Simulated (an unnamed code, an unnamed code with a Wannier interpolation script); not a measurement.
Rows from a G0W0 calculation on CaTiO3 (I4/mcm) (unnamed code; G0W0 on LDA, plane waves, PAW; 4×4×4 mesh, 490 empty bands, screening to 150 eV), in eV. Spin-orbit coupling is left out.

```tsv
row	k	band	start	Σx	Σc at the solution	Vxc
A	Γ	c3	10.447	-12.632	-6.638	-20.729
B	Γ	c1	10.441	-12.761	-6.538	-20.740
C	Γ	c4	12.697	-14.933	-7.333	-23.827
D	Γ	v3	8.456	-25.524	4.439	-20.813
E	Γ	v4	8.175	-26.210	4.350	-21.583
F	Γ	v1	8.581	-25.724	4.389	-21.075
```

Give the quasiparticle energies and the shift of each level.

The quasiparticle equation reads E = start + Σx + Σc(E) − Vxc.

```tsv
row	E (eV)	shift (eV)
A	11.906	+1.459
B	11.883	+1.442
C	14.258	+1.561
D	8.183	−0.273
E	7.898	−0.277
F	8.320	−0.261
```

Limits: not at the basis limit.

Run time: 38 s on 1 × NVIDIA H100 80GB HBM3 (shared by up to 6 runs) with 3 threads of AMD EPYC 7R13 (Zen 3), shared host (unnamed code, G0W0, LDA, CaTiO3, 10 atoms, k-mesh 4×4×4, cutoff 420 eV, 490 empty bands, screening cutoff 150 eV, contour deformation).

[Paths, hosts, dates, memory and timing lines, banners, echoed tables and standing remarks are left out of the program output.]

[Logs are printed without paths, hosts, clocks, repeated set-up lines and the standing remarks that a program may print on its own settings, such as how far it seeks lower states.]

[Runs of the session that timed out or met a known fault of the program may be left out.]

[Hosts, paths, dates, database ids (printed as entryN), source tags and the programs' standing remarks are cut or masked in the printed files.]
